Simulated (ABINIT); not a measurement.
**Beyond one shot: TiO2 (Rutile)**

How far does self-consistency move the gap of TiO2 (Rutile)?

Main program and level: ABINIT 10.8.3; PBE and many-body steps on it, plane waves.

**The experiments to reproduce.**

- Gap 3.03 eV: experimental band gap, quoted; bulk crystal (quoted in “Polaron-induced phonon localization and stiffening in rutile TiO2”, 2016, arxiv:1612.05679).

- Gap 3.09 ± 0.06 eV: optical gap from Tauc plot assuming indirect allowed transition; UV/vis diffuse reflectance, Kubelka-Munk and Tauc analysis; film (30 nm ALD shell on quartz particles, grown at 200 C, annealed in air at 500 C; rutile-rich with some anatase) on SiO2 (quartz particles) (“Defect-Mediated Crystallization of the Particulate TiO2 Photocatalyst Grown by Atomic Layer Deposition”, 2024, pmc:11726664).

- Gap 3.28 eV: optical bandgap after anatase to rutile transformation; spectroscopic ellipsometry; film (polycrystalline sol-gel film on Si(100), annealed at high temperature below 800 °C) (“Photocatalytic Performance of Sol-Gel Prepared TiO2 Thin Films Annealed at Various Temperatures”, 2023, pmc:10419699).

- Gap 3.05 eV: band gap; bulk crystal (literature experimental value) (quoted in “Hydrogen related defects in titanium dioxide at the interface to palladium”, 2021, arxiv:2112.05953).

Most raw output is cut from this account.

## Step 1: Starting point

It takes space group P4_2/mnm (No. 136, tetragonal). The conventional cell has a = 4.592 Å, b = 4.592 Å, c = 2.957 Å, α = 90.00°, β = 90.00°, γ = 90.00°. Ti has 6 O at 1.95 to 1.98 Å nearest. Nearest to O lie 3 Ti at 1.95 to 1.98 Å. Farther neighbours and most contacts between anions are not listed.

The cell and positions come from the Crystallography Open Database and are kept as given unless a step says otherwise.

## Step 2: Empty states on the mesh, 4×4×4 mesh, 100 bands

This step: ABINIT 10.8.3; DFT, PBE, plane waves, norm-conserving pseudopotentials.

The sums over transitions need many empty states on a uniform mesh; this step solves for them.

Contents of run.abi:

```
acell 3*1.0 Angstrom
rprim 
  4.592200000000 0.000000000000 0.000000000000
  0.000000000000 4.592200000000 0.000000000000
  0.000000000000 0.000000000000 2.957400000000
ntypat 2
znucl 22 8
natom 6
typat 1 1 2 2 2 2
xred 
  0.000000000000 0.000000000000 0.000000000000
  0.500000000000 0.500000000000 0.500000000000
  0.304960000000 0.304960000000 0.000000000000
  0.195040000000 0.804960000000 0.500000000000
  0.695040000000 0.695040000000 0.000000000000
  0.804960000000 0.195040000000 0.500000000000
pp_dirpath "pseudos"
pseudos "Ti.upf, O.upf"
ecut 38
ngkpt 4 4 4
nshiftk 1
shiftk 0 0 0
kptopt 1
chksymbreak 0
iscf -2
irdden 1
istwfk *1
nband 100
nbdbuf 8
tolwfr 1e-09
nstep 60
prtvol 0
indata_prefix "in"
outdata_prefix "out"
tmpdata_prefix "tmp"
```

The run is started by

```sh
$ OMP_NUM_THREADS=1 mpirun -n 4 abinit run.abi > log
```

It took 61 s on 4 MPI ranks of Arm Neoverse V1, shared host; peak memory 0.4 GiB.

Numbers from this step:

```yaml
gap: 1.917 eV
k_of_the_valence_top: 0, 0, 0
k_of_the_conduction_bottom: 0, 0, 0
least_direct_gap: 1.917 eV
k_points_computed: 18
lowest_point_of_the_top_converged_band_above_the_valence_top: 50.2096 eV
```

On this mesh the gap is 1.917 eV.

The density comes from a self-consistent run that is not shown.

## Step 3: Screening, 4×4×4 mesh, 92 bands, screening to 103.4 eV

The RPA dielectric matrix is built and inverted for each q.

This step: RPA screening on PBE, plane waves, norm-conserving pseudopotentials.

Changes to run.abi since step 2:

```diff
@@ -24,10 +24,11 @@
 chksymbreak 0
-iscf -2
-irdden 1
 istwfk *1
-nband 100
-nbdbuf 8
-tolwfr 1e-09
-nstep 60
-prtvol 0
+occopt 1
+irdwfk 1
+optdriver 3
+nband 92
+ecuteps 3.8
+inclvkb 2
+awtr 1
+symchi 1
 indata_prefix "in"
```

Wall time 2.6 min (4 MPI ranks); peak memory 1.7 GiB.

This step gave:

```yaml
eps_infinity_with_local_fields_on_this_mesh_along_the_program_s_q_direction: 8.610
the_same_without_local_fields: 8.952
plasma_frequency: 32.58 eV
plane_waves_in_the_screening_matrix: 145
```

Local fields lower ε∞ by 4 %. On a Γ-centred mesh this coarse the value itself is usually too large, while a short band sum pulls it down.

## Step 4: G0W0

The self-energy is evaluated for the states that the input lists, and the levels follow from it, in one-shot runs by the linearised quasiparticle equation.

This step: G0W0 on PBE, plane waves, norm-conserving pseudopotentials.

Changes to run.abi since step 3:

```diff
@@ -27,8 +27,15 @@
 irdwfk 1
-optdriver 3
+optdriver 4
 nband 92
+gwcalctyp 0
+ecutsigx 38
+symsigma 1
+nkptgw 1
+kptgw 
+  0.0000000000 0.0000000000 0.0000000000
+bdgw 
+  22 26
 ecuteps 3.8
-inclvkb 2
-awtr 1
-symchi 1
+irdscr 1
+ppmodel 1
 indata_prefix "in"
```

Wall time 5.9 s (4 MPI ranks); peak memory 1.1 GiB; 23 s of CPU time.

Numbers from this step:

| Property | Result |
| --- | --- |
| G0W0 gap on the points computed | 3.385 eV |
| starting gap on the mesh | 1.917 eV |
| k of the valence top | 0, 0, 0 |
| k of the conduction bottom | 0, 0, 0 |
| Z at the valence top | 0.767 |
| Z at the conduction bottom | 0.782 |
| least direct G0W0 gap on the computed points | 3.385 eV |

The gap on the mesh goes from 1.92 eV to 3.38 eV, a correction of +1.47 eV.

## Step 5: evGW0, cycle 1

This step: evGW0 on PBE, plane waves, norm-conserving pseudopotentials.

Changes to run.abi since step 4:

```diff
@@ -29,10 +29,44 @@
 nband 92
-gwcalctyp 0
+gwcalctyp 10
 ecutsigx 38
 symsigma 1
-nkptgw 1
+nkptgw 18
 kptgw 
   0.0000000000 0.0000000000 0.0000000000
+  0.2500000000 0.0000000000 0.0000000000
+  0.5000000000 0.0000000000 0.0000000000
+  0.2500000000 0.2500000000 0.0000000000
+  0.5000000000 0.2500000000 0.0000000000
+  0.5000000000 0.5000000000 0.0000000000
+  0.0000000000 0.0000000000 0.2500000000
+  0.2500000000 0.0000000000 0.2500000000
+  0.5000000000 0.0000000000 0.2500000000
+  0.2500000000 0.2500000000 0.2500000000
+  0.5000000000 0.2500000000 0.2500000000
+  0.5000000000 0.5000000000 0.2500000000
+  0.0000000000 0.0000000000 0.5000000000
+  0.2500000000 0.0000000000 0.5000000000
+  0.5000000000 0.0000000000 0.5000000000
+  0.2500000000 0.2500000000 0.5000000000
+  0.5000000000 0.2500000000 0.5000000000
+  0.5000000000 0.5000000000 0.5000000000
 bdgw 
-  22 26
+  13 30
+  13 30
+  13 30
+  13 30
+  13 30
+  13 30
+  13 30
+  13 30
+  13 30
+  13 30
+  13 30
+  13 30
+  13 30
+  13 30
+  13 30
+  13 30
+  13 30
+  13 30
 ecuteps 3.8
```

Wall time 5.9 min (4 MPI ranks); peak memory 2.6 GiB.

This step gave:

| Item | Value |
| --- | --- |
| quasiparticle gap on the mesh | 3.668 eV |
| gap of the density functional on the mesh | 1.917 eV |
| k of the valence top | 0, 0, 0 |
| k of the conduction bottom | 0.5, 0, 0.5 |
| Z at the valence top | 0.767 |
| Z at the conduction bottom | 0.782 |
| least direct quasiparticle gap on the computed points | 3.784 eV |

Against G0W0 in ABINIT (4×4×4 mesh, 92 bands, screening to 103.4 eV, Godby-Needs plasmon pole), the gap moves by +0.283 eV. This first cycle still uses the starting levels; it takes the full correction, at all points of the mesh, and its linearised value is 3.301 eV, which differs from the one-shot value, so the two runs differ in points or set-up as well.

## Step 6: evGW0, cycle 2

The corrected levels of the last cycle go back in.

Changes to run.abi since step 5:

```diff
@@ -74,2 +74,3 @@
 ppmodel 1
+irdqps 1
 indata_prefix "in"
```

Run time: 5.9 min. Hardware: 4 MPI ranks; peak memory 2.6 GiB.

Numbers from this step:

| Quantity | Value |
| --- | --- |
| quasiparticle gap on the mesh | 3.611 eV |
| gap of the density functional on the mesh | 1.917 eV |
| k of the valence top | 0, 0, 0 |
| k of the conduction bottom | 0.5, 0, 0.5 |
| least direct quasiparticle gap on the computed points | 3.653 eV |

Against the cycle before, the gap moves by −0.057 eV.

## Step 7: evGW0, cycle 3

run.abi is that of step 6.

Elapsed: 5.9 min, on 4 MPI ranks; peak memory 2.6 GiB.

Numbers from this step:

* quasiparticle gap on the mesh: 3.600 eV
* gap of the density functional on the mesh: 1.917 eV
* k of the valence top: 0, 0, 0
* k of the conduction bottom: 0.5, 0, 0.5
* least direct quasiparticle gap on the computed points: 3.657 eV

Against the cycle before, the gap moves by −0.011 eV.

## Step 8: evGW0, cycle 4

run.abi is that of step 7.

It took 5.9 min on 4 MPI ranks; peak memory 2.6 GiB; 24 min of CPU time.

Numbers from this step:

- quasiparticle gap on the mesh: 3.605 eV
- gap of the density functional on the mesh: 1.917 eV
- k of the valence top: 0, 0, 0
- k of the conduction bottom: 0.5, 0, 0.5
- least direct quasiparticle gap on the computed points: 3.659 eV

Against the cycle before, the gap moves by +0.005 eV.

## Step 9: Screening, 4×4×4 mesh, 92 bands, screening to 103.4 eV

This step: RPA screening on PBE, plane waves, norm-conserving pseudopotentials.

Contents of run.abi:

```
acell 3*1.0 Angstrom
rprim 
  4.592200000000 0.000000000000 0.000000000000
  0.000000000000 4.592200000000 0.000000000000
  0.000000000000 0.000000000000 2.957400000000
ntypat 2
znucl 22 8
natom 6
typat 1 1 2 2 2 2
xred 
  0.000000000000 0.000000000000 0.000000000000
  0.500000000000 0.500000000000 0.500000000000
  0.304960000000 0.304960000000 0.000000000000
  0.195040000000 0.804960000000 0.500000000000
  0.695040000000 0.695040000000 0.000000000000
  0.804960000000 0.195040000000 0.500000000000
pp_dirpath "pseudos"
pseudos "Ti.upf, O.upf"
ecut 38
ngkpt 4 4 4
nshiftk 1
shiftk 0 0 0
kptopt 1
chksymbreak 0
istwfk *1
occopt 1
irdwfk 1
optdriver 3
nband 92
ecuteps 3.8
inclvkb 2
awtr 1
symchi 1
gwcalctyp 10
mbpt_sciss 1.897 eV
nqptdm 1
qptdm 
  0 0 0
indata_prefix "in"
outdata_prefix "out"
tmpdata_prefix "tmp"
```

The job ended after 31 s (4 MPI ranks; peak memory 1.7 GiB; 2.1 min of CPU time).

Numbers from this step:

* ε∞ with local fields, on this mesh, along the program's q direction: 6.527
* the same without local fields: 6.754
* plasma frequency: 32.58 eV
* plane waves in the screening matrix: 145

This screening uses the functional's bands under a rigid shift, the mean opening of the cycle before.

## Step 10: Screening, 4×4×4 mesh, 92 bands, screening to 103.4 eV

This step: RPA screening on PBE from quasiparticle energies, plane waves, norm-conserving pseudopotentials.

Changes to run.abi since step 9:

```diff
@@ -33,7 +33,23 @@
 symchi 1
+irdqps 1
 gwcalctyp 10
-mbpt_sciss 1.897 eV
-nqptdm 1
+nqptdm 17
 qptdm 
-  0 0 0
+  0.2500000000 0.0000000000 0.0000000000
+  0.5000000000 0.0000000000 0.0000000000
+  0.2500000000 0.2500000000 0.0000000000
+  0.5000000000 0.2500000000 0.0000000000
+  0.5000000000 0.5000000000 0.0000000000
+  0.0000000000 0.0000000000 0.2500000000
+  0.2500000000 0.0000000000 0.2500000000
+  0.5000000000 0.0000000000 0.2500000000
+  0.2500000000 0.2500000000 0.2500000000
+  0.5000000000 0.2500000000 0.2500000000
+  0.5000000000 0.5000000000 0.2500000000
+  0.0000000000 0.0000000000 0.5000000000
+  0.2500000000 0.0000000000 0.5000000000
+  0.5000000000 0.0000000000 0.5000000000
+  0.2500000000 0.2500000000 0.5000000000
+  0.5000000000 0.2500000000 0.5000000000
+  0.5000000000 0.5000000000 0.5000000000
 indata_prefix "in"
```

Contents of mrgscr.stdin:

```
2
merged
q0_SCR
out_SCR
1
```

The run is started by

```sh
$ OMP_NUM_THREADS=1 mpirun -n 4 abinit run.abi > log; mrgscr < mrgscr.stdin
```

Elapsed: 2.1 min, on 4 MPI ranks; peak memory 1.6 GiB.

Numbers from this step:

```yaml
plasma_frequency: 32.58 eV
plane_waves_in_the_screening_matrix: 145
```

This screening reads the quasiparticle levels of the cycle before.

## Step 11: evGW, cycle 1

This step: evGW on PBE, plane waves, norm-conserving pseudopotentials.

Changes to run.abi since step 10:

```diff
@@ -27,12 +27,10 @@
 irdwfk 1
-optdriver 3
+optdriver 4
 nband 92
-ecuteps 3.8
-inclvkb 2
-awtr 1
-symchi 1
-irdqps 1
 gwcalctyp 10
-nqptdm 17
-qptdm 
+ecutsigx 38
+symsigma 1
+nkptgw 18
+kptgw 
+  0.0000000000 0.0000000000 0.0000000000
   0.2500000000 0.0000000000 0.0000000000
@@ -54,2 +52,25 @@
   0.5000000000 0.5000000000 0.5000000000
+bdgw 
+  13 30
+  13 30
+  13 30
+  13 30
+  13 30
+  13 30
+  13 30
+  13 30
+  13 30
+  13 30
+  13 30
+  13 30
+  13 30
+  13 30
+  13 30
+  13 30
+  13 30
+  13 30
+ecuteps 3.8
+irdscr 1
+ppmodel 1
+irdqps 1
 indata_prefix "in"
```

The run is started by

```sh
$ OMP_NUM_THREADS=1 mpirun -n 4 abinit run.abi > log
```

Elapsed: 5.9 min, on 4 MPI ranks; peak memory 2.6 GiB; 24 min of CPU time.

This step gave:

- quasiparticle gap on the mesh: 4.028 eV
- gap of the density functional on the mesh: 1.917 eV
- k of the valence top: 0, 0, 0
- k of the conduction bottom: 0.5, 0, 0.5
- least direct quasiparticle gap on the computed points: 4.085 eV

Against G0W0 in ABINIT (4×4×4 mesh, 92 bands, screening to 103.4 eV, Godby-Needs plasmon pole), the gap moves by +0.643 eV.

## Step 12: Screening, 4×4×4 mesh, 92 bands, screening to 103.4 eV

This step: RPA screening on PBE, plane waves, norm-conserving pseudopotentials.

Contents of run.abi:

```
acell 3*1.0 Angstrom
rprim 
  4.592200000000 0.000000000000 0.000000000000
  0.000000000000 4.592200000000 0.000000000000
  0.000000000000 0.000000000000 2.957400000000
ntypat 2
znucl 22 8
natom 6
typat 1 1 2 2 2 2
xred 
  0.000000000000 0.000000000000 0.000000000000
  0.500000000000 0.500000000000 0.500000000000
  0.304960000000 0.304960000000 0.000000000000
  0.195040000000 0.804960000000 0.500000000000
  0.695040000000 0.695040000000 0.000000000000
  0.804960000000 0.195040000000 0.500000000000
pp_dirpath "pseudos"
pseudos "Ti.upf, O.upf"
ecut 38
ngkpt 4 4 4
nshiftk 1
shiftk 0 0 0
kptopt 1
chksymbreak 0
istwfk *1
occopt 1
irdwfk 1
optdriver 3
nband 92
ecuteps 3.8
inclvkb 2
awtr 1
symchi 1
gwcalctyp 10
mbpt_sciss 2.326 eV
nqptdm 1
qptdm 
  0 0 0
indata_prefix "in"
outdata_prefix "out"
tmpdata_prefix "tmp"
```

It took 31 s on 4 MPI ranks; peak memory 1.7 GiB.

Numbers from this step:

| Quantity | Value |
| --- | --- |
| ε∞ with local fields, on this mesh, along the program's q direction | 6.221 |
| the same without local fields | 6.434 |
| plasma frequency | 32.58 eV |
| plane waves in the screening matrix | 145 |

This screening uses the functional's bands under a rigid shift, the mean opening of the cycle before.

## Step 13: Screening, 4×4×4 mesh, 92 bands, screening to 103.4 eV

This step: RPA screening on PBE from quasiparticle energies, plane waves, norm-conserving pseudopotentials.

Changes to run.abi since step 12:

```diff
@@ -33,7 +33,23 @@
 symchi 1
+irdqps 1
 gwcalctyp 10
-mbpt_sciss 2.326 eV
-nqptdm 1
+nqptdm 17
 qptdm 
-  0 0 0
+  0.2500000000 0.0000000000 0.0000000000
+  0.5000000000 0.0000000000 0.0000000000
+  0.2500000000 0.2500000000 0.0000000000
+  0.5000000000 0.2500000000 0.0000000000
+  0.5000000000 0.5000000000 0.0000000000
+  0.0000000000 0.0000000000 0.2500000000
+  0.2500000000 0.0000000000 0.2500000000
+  0.5000000000 0.0000000000 0.2500000000
+  0.2500000000 0.2500000000 0.2500000000
+  0.5000000000 0.2500000000 0.2500000000
+  0.5000000000 0.5000000000 0.2500000000
+  0.0000000000 0.0000000000 0.5000000000
+  0.2500000000 0.0000000000 0.5000000000
+  0.5000000000 0.0000000000 0.5000000000
+  0.2500000000 0.2500000000 0.5000000000
+  0.5000000000 0.2500000000 0.5000000000
+  0.5000000000 0.5000000000 0.5000000000
 indata_prefix "in"
```

mrgscr.stdin is that of step 10.

The run is started by

```sh
$ OMP_NUM_THREADS=1 mpirun -n 4 abinit run.abi > log; mrgscr < mrgscr.stdin
```

Run time: 2.1 min. Hardware: 4 MPI ranks; peak memory 1.6 GiB; 8.5 min of CPU time.

Numbers from this step:

- plasma frequency: 32.58 eV
- plane waves in the screening matrix: 145

This screening reads the quasiparticle levels of the cycle before.

## Step 14: evGW, cycle 2

This step: evGW on PBE, plane waves, norm-conserving pseudopotentials.

Changes to run.abi since step 13:

```diff
@@ -27,12 +27,10 @@
 irdwfk 1
-optdriver 3
+optdriver 4
 nband 92
-ecuteps 3.8
-inclvkb 2
-awtr 1
-symchi 1
-irdqps 1
 gwcalctyp 10
-nqptdm 17
-qptdm 
+ecutsigx 38
+symsigma 1
+nkptgw 18
+kptgw 
+  0.0000000000 0.0000000000 0.0000000000
   0.2500000000 0.0000000000 0.0000000000
@@ -54,2 +52,25 @@
   0.5000000000 0.5000000000 0.5000000000
+bdgw 
+  13 30
+  13 30
+  13 30
+  13 30
+  13 30
+  13 30
+  13 30
+  13 30
+  13 30
+  13 30
+  13 30
+  13 30
+  13 30
+  13 30
+  13 30
+  13 30
+  13 30
+  13 30
+ecuteps 3.8
+irdscr 1
+ppmodel 1
+irdqps 1
 indata_prefix "in"
```

The run is started by

```sh
$ OMP_NUM_THREADS=1 mpirun -n 4 abinit run.abi > log
```

It took 5.9 min on 4 MPI ranks; peak memory 2.6 GiB.

Numbers from this step:

```
quasiparticle gap on the mesh                         : 4.091 eV
gap of the density functional on the mesh             : 1.917 eV
k of the valence top                                  : 0, 0, 0
k of the conduction bottom                            : 0.5, 0, 0.5
least direct quasiparticle gap on the computed points : 4.145 eV
```

Against the cycle before, the gap moves by +0.063 eV.

(Part 1 of 2 ends here.)

[Paths, hosts, dates, memory and timing lines, banners, echoed tables and standing remarks are left out of the program output.]

[Logs are printed without paths, hosts, clocks, repeated set-up lines and the standing remarks that a program may print on its own settings, such as how far it seeks lower states.]

[Runs of the session that timed out or met a known fault of the program may be left out.]

[Hosts, paths, dates, database ids (printed as entryN), source tags and the programs' standing remarks are cut or masked in the printed files.]

[G0W0 gaps are taken among the corrected bands and points alone; a level outside them can change the order at an edge.]

[Where the unnamed code stands beside ABINIT at settings called matched, ABINIT's density can come from a denser mesh and the files from another edition; pairs whose starting gaps differed by over 0.03 eV were left out, so agreement reads better than it is.]
